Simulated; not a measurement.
Two G0W0 runs on SnS2 (layers cut from the bulk crystal).

The cell holds 3 atoms: 2 S and 1 Sn. Its edges and angles: a = 3.667 Å, b = 3.667 Å, c = 29.100 Å, α = 90.0°, β = 90.0°, γ = 120.0°. It derives from SnS2. Vacuum lies along c.

```xyz
3
Lattice="3.6674 0.0000 0.0000 -1.8337 3.1761 0.0000 0.0000 0.0000 29.1000" Properties=species:S:1:pos:R:3
S     0.0000    0.0000   13.0672
Sn    0.0000    2.1174   14.5500
S     1.8337    1.0587   16.0328
```

The structure was relaxed with PBE-D3(BJ). The runs that relaxed it are not among those shown.

The first (start PBE, 6×6×1 mesh, 403 empty bands, screening to 65 eV, PAW set soft_1 files; 4 threads of Arm Neoverse V1, shared host) gave, on its mesh: starting gap 1.58 eV, G0W0 gap 2.85 eV, mean of 1 + 4πα/V (set by the cell height) 2.04, 1.7 min.

**Question.** The second changes empty bands from 403 to 166 and screening cutoff (eV) from 65.0 to 36. What does it give?

It gave: starting gap 1.58 eV, G0W0 gap 2.87 eV, mean of 1 + 4πα/V (set by the cell height) 2.05, 24 s. The G0W0 gap moves by +0.01 eV, +0.00 eV from the start and +0.01 eV from the correction. Σc changes by +0.27 eV at the valence top and +0.28 eV at the conduction bottom, and Σx − Vxc between them by +0.0001 eV.

Limits: not at the basis limit; coarse mesh for a sheet; no spin-orbit coupling.

[Paths, hosts, dates, memory and timing lines, banners, echoed tables and standing remarks are left out of the program output.]

[Logs are printed without paths, hosts, clocks, repeated set-up lines and the standing remarks that a program may print on its own settings, such as how far it seeks lower states.]

[Runs of the session that timed out or met a known fault of the program may be left out.]

[Cells called generated may have been cut or substituted from an entry of the Crystallography Open Database or the Materials Project.]

[Hosts, paths, dates, database ids (printed as entryN), source tags and the programs' standing remarks are cut or masked in the printed files.]
